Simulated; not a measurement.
# GaP: second-harmonic generation and kin

How strongly does GaP double the frequency of light?

Program: an electronic-structure code. Level of theory: DFT, PBE, plane-wave PAW, default files, scalar-relativistic, independent-particle optical response without local fields. Results are calculated unless marked as measured.

### Step 1. The starting structure

Symmetry: F-43m, No. 216, cubic system. The conventional cell has a = 5.451 Å, b = 5.451 Å, c = 5.451 Å, α = 90.00°, β = 90.00°, γ = 90.00°. Nearest to Ga lie 4 P at 2.36 Å. P has 4 Ga at 2.36 Å nearest. Farther neighbours are not listed.

### Step 2. Ground state and bands

The self-consistent density comes first; it also tells whether there is a gap, which decides the occupations and the need for a Drude term.

This step: DFT, PBE, plane-wave PAW, default files, scalar-relativistic, ground state.

Input file input.yaml:

```yaml
crystal:
  lattice:
    - [0.0, 2.72525, 2.72525]
    - [2.72525, 0.0, 2.72525]
    - [2.72525, 2.72525, 0.0]
  atoms:
    - { symbol: Ga, position: [0.0, 0.0, 0.0] }
    - { symbol: P, position: [0.75, 0.75, 0.75] }
kpoints:
  mp_grid: { grid: [7, 7, 7] }
  band_path:
    path:
      - [[0.0, 0.0, 0.0], [0.5, 0.0, 0.5], [0.5, 0.25, 0.75], [0.375, 0.375, 0.75], [0.0, 0.0, 0.0], [0.5, 0.5, 0.5], [0.625, 0.25, 0.625], [0.5, 0.25, 0.75], [0.5, 0.5, 0.5], [0.375, 0.375, 0.75]]
      - [[0.625, 0.25, 0.625], [0.5, 0.0, 0.5]]
    npoints: 7
scf:
  occupations: { method: fermi_dirac, width: 0.05 }
  n_extra_bands: 6
hamiltonian:
  xc: pbe
  pseudopotentials: { kind: paw }
output:
  forces: true
  stress: true
  populations: true
  write_bands: true
  write_density: true
  write_potential: true
  elf: true
  volumetric_format: npy
```

Started as:

```bash
$ dft run input.yaml --threads 4 --pin off --max-ram 8192MiB --backend cpu --events-out ev --progress --plain --runs-dir out
```

Numbers of over 12 decimals in the logs are rounded to 6 here.

Log:

```text
[...]
Crystal: 2 atoms, lattice volume = 40.481 Å³
Basis set: ecut = 420 eV, 749 PW (Γ), exchange–correlation on 54×54×54 points (8 copies of the dense FFT grid, shifted against one another)
Bands: 15, of which v1, the nominal top of the filled ones, is band 9 counted from 1 (8 counted from 0)
[...]
Space group: F-43m (ITA 216), of the structure as read, at distance tolerance 3.4e-5 Å
k-points: 20 of 343 (time reversal used)
[...]
preconditioner: auto → none  [insulator: Δε(μ)=1.580 eV  Ē_g=17.205 eV  σ=0.050 eV  W_gap=1.00  n_scr=14 (ndim 8)  ℏωp=24.8 eV  f_vac=0.011  D(μ)=0.00/eV (n_scr^D=0)  ε∞_Penn≈3.1]
[...]
SCF 1 converged in 7 iterations: F = -4539.544218 eV  dr2 = 4.63e-8
[...]
SCF converged after 7 iterations
Free energy (F): -4539.544218 eV
[...]
Fermi energy:    7.863518 eV
[...]
```

Run time: 1.4 s. Hardware: 4 threads of Arm Neoverse V2, shared host; peak memory 0.31 GiB; 3.8 s of CPU time.

Numbers from this step:

| Quantity | Value |
| --- | --- |
| free energy | -4539.5442 eV |
| Fermi energy | 7.864 eV |
| gap by band count | 1.591 eV |
| electrons | 18 |
| symmetry operations | 24 |
| pressure | 2.510 GPa |
| volume | 40.48 Å³ |
| gap on the path | 1.591 eV |
| least direct gap on the path | 1.828 eV |

There is a gap, 1.59 eV on the path. The cell is left with a pressure of 2.5 GPa, as it stands unrelaxed at this level.

### Step 3. Spectrum

The spectrum is a sum over vertical transitions between filled and empty bands at the fixed density, so many empty bands are needed.

This step: DFT, PBE, plane-wave PAW, default files, scalar-relativistic, independent-particle optical response without local fields.

input.yaml, the sections that differ from step 2:

```yaml
kpoints:
  mp_grid: { grid: [7, 7, 7] }
scf:
  occupations: { method: fixed }
output:
  optics:
    e_range: [0, 20]
    de: 0.05
    sigma: 0.1
    nscf_kmesh: { grid: [10, 10, 10] }
    bands: { spectra_wanted_up_to: 20 }
# crystal, hamiltonian: as in step 2
```

Log:

```text
[...]
Crystal: 2 atoms, lattice volume = 40.481 Å³
Basis set: ecut = 420 eV, 749 PW (Γ)
Bands: 13, of which v1, the nominal top of the filled ones, is band 9 counted from 1 (8 counted from 0)
Symmetry: 24 space group operations
[...]
k-points: 20 of 343 (time reversal used)
[...]
SCF iter   1: F=—  HF=-4539.545166 eV  |F-HF|=—  |Δ(HF+E_count)|=         —  Δρ=1.51e-3  dr2=1.18e-3  ethr=1.77e-3  ⟨swp⟩=5.0  Hψ=1374  notcnv=0  defer=35
[...]
SCF iter   9: F=-4539.544212 eV  HF=-4539.544212 eV  |F-HF|=9.09e-12  |Δ(HF+E_count)|=  2.91e-11  Δρ=2.00e-7  dr2=7.62e-12  ethr=1.00e-12  ⟨swp⟩=6.4  Hψ=1364  notcnv=0
SCF 1 converged in 9 iterations: F = -4539.544212 eV  dr2 = 7.62e-12
[...]
NSCF: frozen V_eff on 47 k-points
[...]
output.optics: what the bands over the 30 summed would add to eps1, eps2 and the energy-loss function is held between a lower and an upper bound (7 Lanczos steps). eps1, eps2 and their loss function (loss_summed_bands) are given on every row as the summed bands alone make them. Along an axis, on a row where the two bounds hold the loss function to about 1 % of the greater of itself and 0.5 % of |1/eps|, its cell (loss_completed) is given, with the completed eps1 and eps2 that it is formed of (a cell that is left empty reads nan in the table and null in the record). The two bounds hold it so along every axis on all 401 rows up to 20.000 eV. [rest of the remark cut]
SCF converged after 9 iterations
Free energy (F): -4539.544212 eV
[...]
Internal energy: -4539.544212 eV  (E = F + TS)
E sigma→0 (E₀):  -4539.544212 eV
Fermi energy:    7.087828 eV
[...]
--- Band table (eV; the first three rows and the last of 20) ---
  k-point 0: bands = [... 5 lower, -5.4049, 7.0878, 7.0878, 7.0878, 8.9157, 10.9716, 10.9716, 10.9716]
  k-point 1: bands = [... 5 lower, -5.1414, 5.1360, 6.7992, 6.7992, 9.5384, 11.4059, 11.4059, 11.7779]
  k-point 2: bands = [... 5 lower, -4.4115, 2.6147, 6.3116, 6.3116, 9.1263, 11.8835, 11.8835, 14.0040]
  k-point 19: bands = [... 5 lower, -2.4562, 0.6014, 3.2078, 4.2914, 10.6250, 12.4021, 13.4391, 14.1338]
```

Elapsed: 6.7 s, on 4 threads; peak memory 0.57 GiB.

The column dr2 measures how far the density is from self-consistency, as an energy; F and HF (Harris–Foulkes) agree once it is small.

This step gave:

* electronic dielectric constant ε∞, mean over x, y and z (by symmetry where fewer were run): 10.89
* absorption onset, first axis (α over 10⁴ cm⁻¹, or the direct gap if that lies higher): 1.905 eV
* main peak of Im epsilon, first axis: 4.479 eV
* centre of weight of the strongest loss peak in the window: 15.98 eV
* photocurrent from vertical transitions in a film 500 nm thick on a perfect mirror (two passes), AM1.5G, no front reflection, all carriers collected: 16.68 mA/cm²
* least direct gap on the mesh: 1.828 eV
* bands summed: 30
* spectra valid up to: 29.20 eV
* program's estimate of the k-sum error in Im epsilon: 0.27 %
* electrons in the f-sum: 8.717

The Im ε, any direction has structure finer than the step of the table below, so its rows give means over 1 eV, whole bins alone (the curve runs from 0 to 20 eV). Peaks (eV: height): 4.5: 41.8.

Im ε, any direction against photon energy; means over each step:

photon energy (eV), Im ε, any direction and a bar:
```
        1        0.0 
        2        0.6 #
        3        9.9 ###############
        4       19.8 ##############################
        5       17.8 ###########################
        6       10.1 ###############
        7        4.7 #######
        8        2.7 ####
        9        2.2 ###
       10        1.4 ##
       11        0.9 #
       12        0.6 #
       13        0.4 #
       14        0.3 
       15        0.2 
       16        0.2 
       17        0.2 
       18        0.2 
       19        0.2
```

### Step 4. Second-order susceptibility

The static χ(2) follows from first-order wave functions by the 2n+1 theorem, local fields included.

This step: DFT, PBE, plane-wave PAW, default files, scalar-relativistic, static second-order response by perturbation theory.

input.yaml, the sections that differ from step 3:

```yaml
dielectric:
  raman: true
# crystal, kpoints, scf, hamiltonian: as in step 3
# output: removed
```

Log:

```text
[...]
Crystal: 2 atoms, lattice volume = 40.481 Å³
Basis set: ecut = 420 eV, 749 PW (Γ), exchange–correlation on 54×54×54 points (8 copies of the dense FFT grid, shifted against one another)
Bands: 13, of which v1, the nominal top of the filled ones, is band 9 counted from 1 (8 counted from 0)
[...]
k-points: 64 of 343 (irreducible under 4 space group operations, time reversal used)
[...]
SCF 1 converged in 8 iterations: F = -4539.544218 eV  dr2 = 5.31e-11
[...]
DFPT response loops at Γ: preconditioner auto → none (the input reference at scf.mixing.eps_inf says where Resta's filter doesn't serve); β = 0.50; Broyden in place of MSR1
[...]
Bands: 10, of which v1, the nominal top of the filled ones, is band 9 counted from 1 (8 counted from 0)
k-points: 110
[...]
SCF 1 converged in 7 iterations: F = -4539.548952 eV  dr2 = 2.94e-12
[...]
SCF converged after 8 iterations
Free energy (F): -4539.544218 eV
[...]
Fermi energy:    7.087827 eV
[...]
ε∞ (high-frequency dielectric tensor):
[...]
solved inside a basis spanned on kpoints, on 10×10×10 k-points transformed towards the longest dipole: ε∞ is read to err by 2.9e-2, Z* by 1.4e-2 e (field_mesh: kpoints solves on kpoints); Z* is corrected for what the basis lacks
[...]
```

Run time: 54 s. Hardware: 4 threads; peak memory 0.87 GiB; 3.4 min of CPU time.

Numbers from this step:

| Property | Result |
| --- | --- |
| largest chi(2) component at low energy | 112.7 pm/V |

Static second-order susceptibility; symmetry ties some of these components together. Chi2, by row:

```tsv
component	χ(2) (pm/V)	d (pm/V)
xyz	-112.7	-56.37
```

### Step 5. What came out

| Property | Result |
| --- | --- |
| gap on the path | 1.59 eV |
| least direct gap on the path | 1.83 eV |
| electronic dielectric constant ε∞, mean over x, y and z (by symmetry where fewer were run) (independent particles) | 10.9 |
| absorption onset, first axis (α over 10⁴ cm⁻¹, or the direct gap if that lies higher) | 1.90 eV |
| main peak of Im epsilon, first axis | 4.48 eV |
| centre of weight of the strongest loss peak in the window, first axis | 16.0 eV |
| photocurrent from vertical transitions in a film 500 nm thick on a perfect mirror (two passes), AM1.5G, no front reflection, all carriers collected | 16.7 mA/cm² |
| largest chi(2) component at low energy (second-order susceptibility) | 113 pm/V |

**Reading.** The largest component at low energy is 113 pm/V. In the base spectrum excitons and phonon-assisted transitions are missing, and so are local fields; PBE gaps are as a rule too small, which pulls the onset down and ε∞ up. In the base run ε includes the program's bounded estimate of what the bands above those summed add.

[Logs are printed without paths, hosts, clocks, repeated set-up lines and the standing remarks that a program may print on its own settings, such as how far it seeks lower states.]

[Hosts, paths, dates, database ids (printed as entryN), source tags and the programs' standing remarks are cut or masked in the printed files.]
